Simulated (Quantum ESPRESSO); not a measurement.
# AlP (F-43m): a volume series of phonon spectra, part 2 of 9

Wanted: mode Grüneisen parameters of AlP and a free-energy fit over volumes.

Experimental results on record:
- heat capacity C_P per formula unit 42 J/mol/K and bulk modulus 86 GPa near room temperature (given in “High-Throughput Prediction of Finite-Temperature Properties using the Quasi-Harmonic Approximation”, 2016, arXiv:1603.06924)

Quantum ESPRESSO 7.5; DFT PBE+D3(BJ), scalar-relativistic, plane waves, GBRV ultrasoft pseudopotentials.

So far. Step 2 (A first coarse run): The start is under -0.026 GPa at this level and looks like an insulator or semiconductor on this mesh.

The database entry behind the starting cell differs from later determinations by our own check (0.1 to 0.3 % short, probably kX units), so it need not match the best structure at ambient conditions.

## Step 3: Relaxation

The vibrations must be taken about the equilibrium of this functional, not about the starting cell, so the structure is relaxed.

File relax.in:

```
 &control
    calculation='vc-relax',
    prefix='x',
    outdir='./tmp',
    pseudo_dir='./pseudo',
    tprnfor=.true.,
    tstress=.true.,
    forc_conv_thr=2.0d-05,
    etot_conv_thr=1.0d-07,
    nstep=40,
 /
 &system
    ibrav=0,
    nat=2,
    ntyp=2,
    ecutwfc=40.0,
    ecutrho=240.0,
    occupations='fixed',
    nbnd=6,
    vdw_corr='grimme-d3',
    dftd3_version=4,
    dftd3_threebody=.false.,
 /
 &electrons
    conv_thr=1.0d-11,
    mixing_beta=0.7,
    electron_maxstep=100,
 /
 &ions
 /
 &cell
    press_conv_thr=0.1,
 /
ATOMIC_SPECIES
 Al     26.9815  Al.upf
 P      30.9738  P.upf
CELL_PARAMETERS angstrom
     0.000000000    2.725500000    2.725500000
     2.725500000    0.000000000    2.725500000
     2.725500000    2.725500000    0.000000000
ATOMIC_POSITIONS crystal
 Al     0.000000000   0.000000000   0.000000000
 P      0.250000000   0.250000000   0.250000000
K_POINTS automatic
 8 8 8 0 0 0
```

Run with:

```bash
OMP_NUM_THREADS=1 mpirun -n 4 pw.x -nk 4 -in relax.in > relax.out
```

Log:

```text
[banner, memory and clock lines left out]
Program PWSCF v.7.5

     Message from routine setup:
     using ibrav=0 with symmetry is DISCOURAGED, use correct ibrav instead

     G-vector sticks info

     bravais-lattice index     =            0
     lattice parameter (alat)  =       7.2838  a.u.
     unit-cell volume          =     273.2531 (a.u.)^3
     number of atoms/cell      =            2
     number of atomic types    =            2
     number of electrons       =         8.00
     number of Kohn-Sham states=            6
     kinetic-energy cutoff     =      40.0000  Ry
     charge density cutoff     =     240.0000  Ry
     scf convergence threshold =      1.0E-11
     mixing beta               =       0.7000
     number of iterations used =            8  plain     mixing
     energy convergence thresh.=      1.0E-07
     force convergence thresh. =      2.0E-05
     press convergence thresh. =      1.0E-01
     Exchange-correlation=  SLA  PW   PBX  PBC
                           (   1   4   3   4   0   0   0)
     nstep                     =           40

     celldm(1)=   7.283834  celldm(2)=   0.000000  celldm(3)=   0.000000
     celldm(4)=   0.000000  celldm(5)=   0.000000  celldm(6)=   0.000000

     crystal axes: (cart. coord. in units of alat)
               a(1) = (   0.000000   0.707107   0.707107 )
               a(2) = (   0.707107   0.000000   0.707107 )
               a(3) = (   0.707107   0.707107   0.000000 )

     reciprocal axes: (cart. coord. in units 2 pi/alat)
               b(1) = ( -0.707107  0.707107  0.707107 )
               b(2) = (  0.707107 -0.707107  0.707107 )
               b(3) = (  0.707107  0.707107 -0.707107 )

     PseudoPot. # 1 for Al read from file:
     ./pseudo/Al.upf
     Pseudo is Ultrasoft + core correction, Zval =  3.0
     Using radial grid of  893 points,  3 beta functions with:
                l(1) =   0
                l(2) =   1
                l(3) =   2
     Q(r) pseudized with  8 coefficients,  rinner =    0.900   0.900   0.900
                                                       0.900   0.900

     PseudoPot. # 2 for P  read from file:
     ./pseudo/P.upf
     Pseudo is Ultrasoft + core correction, Zval =  5.0
     Using radial grid of  903 points,  6 beta functions with:
                l(1) =   0
                l(2) =   0
                l(3) =   1
                l(4) =   1
                l(5) =   2
                l(6) =   2
     Q(r) pseudized with  8 coefficients,  rinner =    1.300   1.300   1.300
                                                       1.300   1.300

     atomic species   valence    mass     pseudopotential
     Al                3.00    26.98150     Al( 1.00)
     P                 5.00    30.97380     P ( 1.00)

     24 Sym. Ops. (no inversion) found

   Cartesian axes

     site n.     atom                  positions (alat units)
         1        Al     tau(   1) = (   0.0000000   0.0000000   0.0000000  )
         2        P      tau(   2) = (   0.3535534   0.3535534   0.3535534  )

     DFT-D3 Dispersion Correction (no 3-body):
       Reference C6 values for interpolation:

         atom   Coordination number   C6
         Al         0.000          1081.08
         Al         0.965           875.51
         Al         1.931           513.50
         Al         2.915           307.19
         P          0.000           383.38
         P          0.995           361.25
         P          2.010           351.11
         P          2.986           303.38

       Values used:

         atom   Coordination number  R0_AB[au]  C6      C8
         Al         4.365            3.789    307.19  29441.29
         P          4.265            3.309    303.38  16807.02

         Molecular C6 ( Ry / a.u.^6 ) =      1218.75

     number of k points=    29
                       cart. coord. in units 2pi/alat
        k(    1) = (   0.0000000   0.0000000   0.0000000), wk =   0.0039062
        k(    2) = (   0.0883883   0.0883883  -0.0883883), wk =   0.0312500
        k(    3) = (   0.1767767   0.1767767  -0.1767767), wk =   0.0312500
        k(    4) = (   0.2651650   0.2651650  -0.2651650), wk =   0.0312500
        k(    5) = (  -0.3535534  -0.3535534   0.3535534), wk =   0.0156250
        k(    6) = (   0.1767767   0.0000000   0.0000000), wk =   0.0234375
        k(    7) = (   0.2651650   0.0883883  -0.0883883), wk =   0.0937500
        k(    8) = (   0.3535534   0.1767767  -0.1767767), wk =   0.0937500
        k(    9) = (  -0.2651650  -0.4419417   0.4419417), wk =   0.0937500
        k(   10) = (  -0.1767767  -0.3535534   0.3535534), wk =   0.0937500
        k(   11) = (  -0.0883883  -0.2651650   0.2651650), wk =   0.0937500
        k(   12) = (   0.0000000  -0.1767767   0.1767767), wk =   0.0468750
        k(   13) = (   0.3535534   0.0000000   0.0000000), wk =   0.0234375
        k(   14) = (   0.4419417   0.0883883  -0.0883883), wk =   0.0937500
        k(   15) = (  -0.1767767  -0.5303301   0.5303301), wk =   0.0937500
        k(   16) = (  -0.0883883  -0.4419417   0.4419417), wk =   0.0937500
[...]
Dense  grid:    17153 G-vectors     FFT dimensions: (  36,  36,  36)

     Smooth grid:     9377 G-vectors     FFT dimensions: (  30,  30,  30)

     Initial potential from superposition of free atoms

     starting charge       7.9974, renormalised to       8.0000
     Starting wfcs are    8 randomized atomic wfcs

     per-process dynamical memory:    25.6 Mb

     Self-consistent Calculation

     iteration #  1     ecut=    40.00 Ry     beta= 0.70
     Davidson diagonalization with overlap
     ethr =  1.00E-02,  avg # of iterations =  3.3

     total energy              =     -22.34164892 Ry
     estimated scf accuracy    <       0.09186289 Ry

     iteration #  2     ecut=    40.00 Ry     beta= 0.70
     Davidson diagonalization with overlap
     ethr =  1.15E-03,  avg # of iterations =  2.1

     total energy              =     -22.36046964 Ry
     estimated scf accuracy    <       0.01304855 Ry

     iteration #  3     ecut=    40.00 Ry     beta= 0.70
     Davidson diagonalization with overlap
     ethr =  1.63E-04,  avg # of iterations =  2.9

     total energy              =     -22.36252182 Ry
     estimated scf accuracy    <       0.00051675 Ry

     iteration #  4     ecut=    40.00 Ry     beta= 0.70
     Davidson diagonalization with overlap
     ethr =  6.46E-06,  avg # of iterations =  5.0

     total energy              =     -22.36256469 Ry
     estimated scf accuracy    <       0.00004731 Ry

     iteration #  5     ecut=    40.00 Ry     beta= 0.70
     Davidson diagonalization with overlap
[...]
24 Sym. Ops. (no inversion) found

   Cartesian axes

     site n.     atom                  positions (alat units)
         1        Al     tau(   1) = (  -0.0000000   0.0000000   0.0000000  )
         2        P      tau(   2) = (   0.3534769   0.3534769   0.3534769  )

     DFT-D3 Dispersion Correction (no 3-body):
       Reference C6 values for interpolation:

         atom   Coordination number   C6
         Al         0.000          1081.08
         Al         0.965           875.51
         Al         1.931           513.50
         Al         2.915           307.19
         P          0.000           383.38
         P          0.995           361.25
         P          2.010           351.11
         P          2.986           303.38

       Values used:

         atom   Coordination number  R0_AB[au]  C6      C8
         Al         4.366            3.789    307.19  29441.29
         P          4.266            3.309    303.38  16807.02

         Molecular C6 ( Ry / a.u.^6 ) =      1218.75

     number of k points=    29
                       cart. coord. in units 2pi/alat
[...]
k(   22) = (   0.3536299   0.1768149  -0.0000000), wk =   0.0937500
        k(   23) = (  -0.2652224  -0.4420373   0.6188523), wk =   0.1875000
        k(   24) = (  -0.1768149  -0.3536299   0.5304448), wk =   0.0937500
        k(   25) = (  -0.1768149  -0.5304448   0.7072597), wk =   0.0937500
        k(   26) = (  -0.0884075  -0.4420373   0.6188523), wk =   0.1875000
        k(   27) = (  -0.0000000  -0.3536299   0.5304448), wk =   0.0937500
        k(   28) = (  -0.7072597   0.1768149   0.0000000), wk =   0.0468750
        k(   29) = (  -0.7072597   0.3536299   0.0000000), wk =   0.0234375

     Dense  grid:    17153 G-vectors     FFT dimensions: (  36,  36,  36)

     Smooth grid:     9377 G-vectors     FFT dimensions: (  30,  30,  30)

     Initial potential from superposition of free atoms

     starting charge       7.9974, renormalised to       8.0000
     Starting wfcs are    8 randomized atomic wfcs

     per-process dynamical memory:    39.9 Mb

     Self-consistent Calculation

[...]
total energy              =     -22.34284783 Ry
[...]
total energy              =     -22.36059340 Ry
[...]
total energy              =     -22.36256055 Ry
[...]
iteration #  4     ecut=    40.00 Ry     beta= 0.70
     Davidson diagonalization with overlap
     ethr =  5.08E-06,  avg # of iterations =  2.2

     total energy              =     -22.36258433 Ry
     estimated scf accuracy    <       0.00001797 Ry

     iteration #  5     ecut=    40.00 Ry     beta= 0.70
     Davidson diagonalization with overlap
     ethr =  2.25E-07,  avg # of iterations =  2.8

     total energy              =     -22.36259021 Ry
     estimated scf accuracy    <       0.00000011 Ry

     iteration #  6     ecut=    40.00 Ry     beta= 0.70
     Davidson diagonalization with overlap
     ethr =  1.42E-09,  avg # of iterations =  7.0

     total energy              =     -22.36259140 Ry
     estimated scf accuracy    <       0.00000002 Ry

     iteration #  7     ecut=    40.00 Ry     beta= 0.70
     Davidson diagonalization with overlap
     ethr =  2.00E-10,  avg # of iterations =  2.9

     total energy              =     -22.36259141 Ry
     estimated scf accuracy    <          5.2E-10 Ry

     iteration #  8     ecut=    40.00 Ry     beta= 0.70
     Davidson diagonalization with overlap
     ethr =  6.44E-12,  avg # of iterations =  3.8

     total energy              =     -22.36259141 Ry
     estimated scf accuracy    <          2.8E-12 Ry

     iteration #  9     ecut=    40.00 Ry     beta= 0.70
     Davidson diagonalization with overlap
     ethr =  1.00E-13,  avg # of iterations =  4.5

     total energy              =     -22.36259141 Ry
     estimated scf accuracy    <          1.8E-12 Ry

     iteration # 10     ecut=    40.00 Ry     beta= 0.70
     Davidson diagonalization with overlap
     ethr =  1.00E-13,  avg # of iterations =  1.1

     total energy              =     -22.36259141 Ry
     estimated scf accuracy    <          1.5E-13 Ry

     iteration # 11     ecut=    40.00 Ry     beta= 0.70
     Davidson diagonalization with overlap
     ethr =  1.00E-13,  avg # of iterations =  1.0

     End of self-consistent calculation

          k = 0.0000 0.0000 0.0000 (  1211 PWs)   bands (ev):

[...]
k = 0.0884 0.0884-0.0884 (  1185 PWs)   bands (ev):

[...]
k = 0.1768 0.1768-0.1768 (  1176 PWs)   bands (ev):

[...]
k = 0.2652 0.2652-0.2652 (  1167 PWs)   bands (ev):

[...]
k = 0.1768 0.0000 0.0000 (  1179 PWs)   bands (ev):

[...]
k = 0.2652 0.0884-0.0884 (  1170 PWs)   bands (ev):

[...]
k = 0.3536 0.1768-0.1768 (  1174 PWs)   bands (ev):

[...]
k = 0.0000-0.1768 0.1768 (  1169 PWs)   bands (ev):

[...]
k = 0.3536 0.0000 0.0000 (  1174 PWs)   bands (ev):

[...]
k = 0.4420 0.0884-0.0884 (  1168 PWs)   bands (ev):

[...]
k =-0.1768-0.5304 0.5304 (  1168 PWs)   bands (ev):

[...]
k =-0.0884-0.4420 0.4420 (  1164 PWs)   bands (ev):

[...]
k = 0.0000-0.3536 0.3536 (  1159 PWs)   bands (ev):

[...]
k = 0.5304-0.0000 0.0000 (  1162 PWs)   bands (ev):

[...]
k =-0.0884-0.6189 0.6189 (  1166 PWs)   bands (ev):

[...]
k = 0.0000-0.5304 0.5304 (  1154 PWs)   bands (ev):

[...]
k =-0.7073 0.0000 0.0000 (  1162 PWs)   bands (ev):

[...]
k = 0.3536 0.1768-0.0000 (  1169 PWs)   bands (ev):

[...]
k =-0.2652-0.4420 0.6189 (  1162 PWs)   bands (ev):

[...]
k =-0.1768-0.3536 0.5304 (  1164 PWs)   bands (ev):

[...]
k =-0.1768-0.5304 0.7073 (  1171 PWs)   bands (ev):

    -4.5784   0.4333   2.5340   3.0508   8.0660   8.9740

          k =-0.0884-0.4420 0.6189 (  1169 PWs)   bands (ev):

    -4.2156   0.0786   1.8478   2.8814   8.4597  10.3174

          k =-0.0000-0.3536 0.5304 (  1166 PWs)   bands (ev):

    -4.3416   0.2146   1.6934   3.2102   8.9220  10.7019

          k =-0.7073 0.1768 0.0000 (  1160 PWs)   bands (ev):

    -4.0994  -0.1131   2.3869   2.5308   7.7226   8.6487

          k =-0.7073 0.3536 0.0000 (  1176 PWs)   bands (ev):

    -4.0733   0.1118   1.8635   2.2162   9.3999  10.9998

     highest occupied, lowest unoccupied level (ev):     5.0681    6.6393

!    total energy              =     -22.36259141 Ry
     estimated scf accuracy    <          1.4E-15 Ry

     The total energy is the sum of the following terms:
     one-electron contribution =       3.56352516 Ry
     hartree contribution      =       1.84744562 Ry
     xc contribution           =     -10.25551173 Ry
     ewald contribution        =     -17.47248872 Ry
     DFT-D3 Dispersion         =      -0.04556174 Ry

     convergence has been achieved in  11 iterations

     Forces acting on atoms (cartesian axes, Ry/au):

     atom    1 type  1   force =     0.00000000    0.00000000    0.00000000
     atom    2 type  2   force =    -0.00000000   -0.00000000   -0.00000000

     Total force =     0.000000     Total SCF correction =     0.000000

     Computing stress (Cartesian axis) and pressure

          total   stress  (Ry/bohr**3)                   (kbar)     P=        0.00
   0.00000001  -0.00000000  -0.00000000            0.00       -0.00       -0.00
  -0.00000000   0.00000001  -0.00000000           -0.00        0.00       -0.00
  -0.00000000   0.00000000   0.00000001           -0.00        0.00        0.00

     XML data file, charge density, pseudopotentials, collected wavefunctions
```

Run time: 6 s. Hardware: 4 MPI ranks of Arm Neoverse V2, shared host; 24 s of CPU time.

Little changed from the start: no atom moved by 0.005 Å and no cell edge by 0.1 %.

Numbers from this step:

```yaml
volume_per_atom: 20.23 Å³
pressure: 0 GPa
gap_on_the_k_mesh: 1.571 eV
```

After the last step pw.x solved the final cell once more on a basis chosen for it, which moves the energy without moving the atoms.

(Continued in part 3 of 9.)

[Logs are printed without paths, hosts, clocks, repeated set-up lines and the standing remarks that a program may print on its own settings, such as how far it seeks lower states.]

[Hosts, paths, dates, database ids (printed as entryN), source tags and the programs' standing remarks are cut or masked in the printed files.]

[A step with changed settings may run another functional than the one named; its input shows which.]

[Of the runs on displaced cells, only some may be shown.]
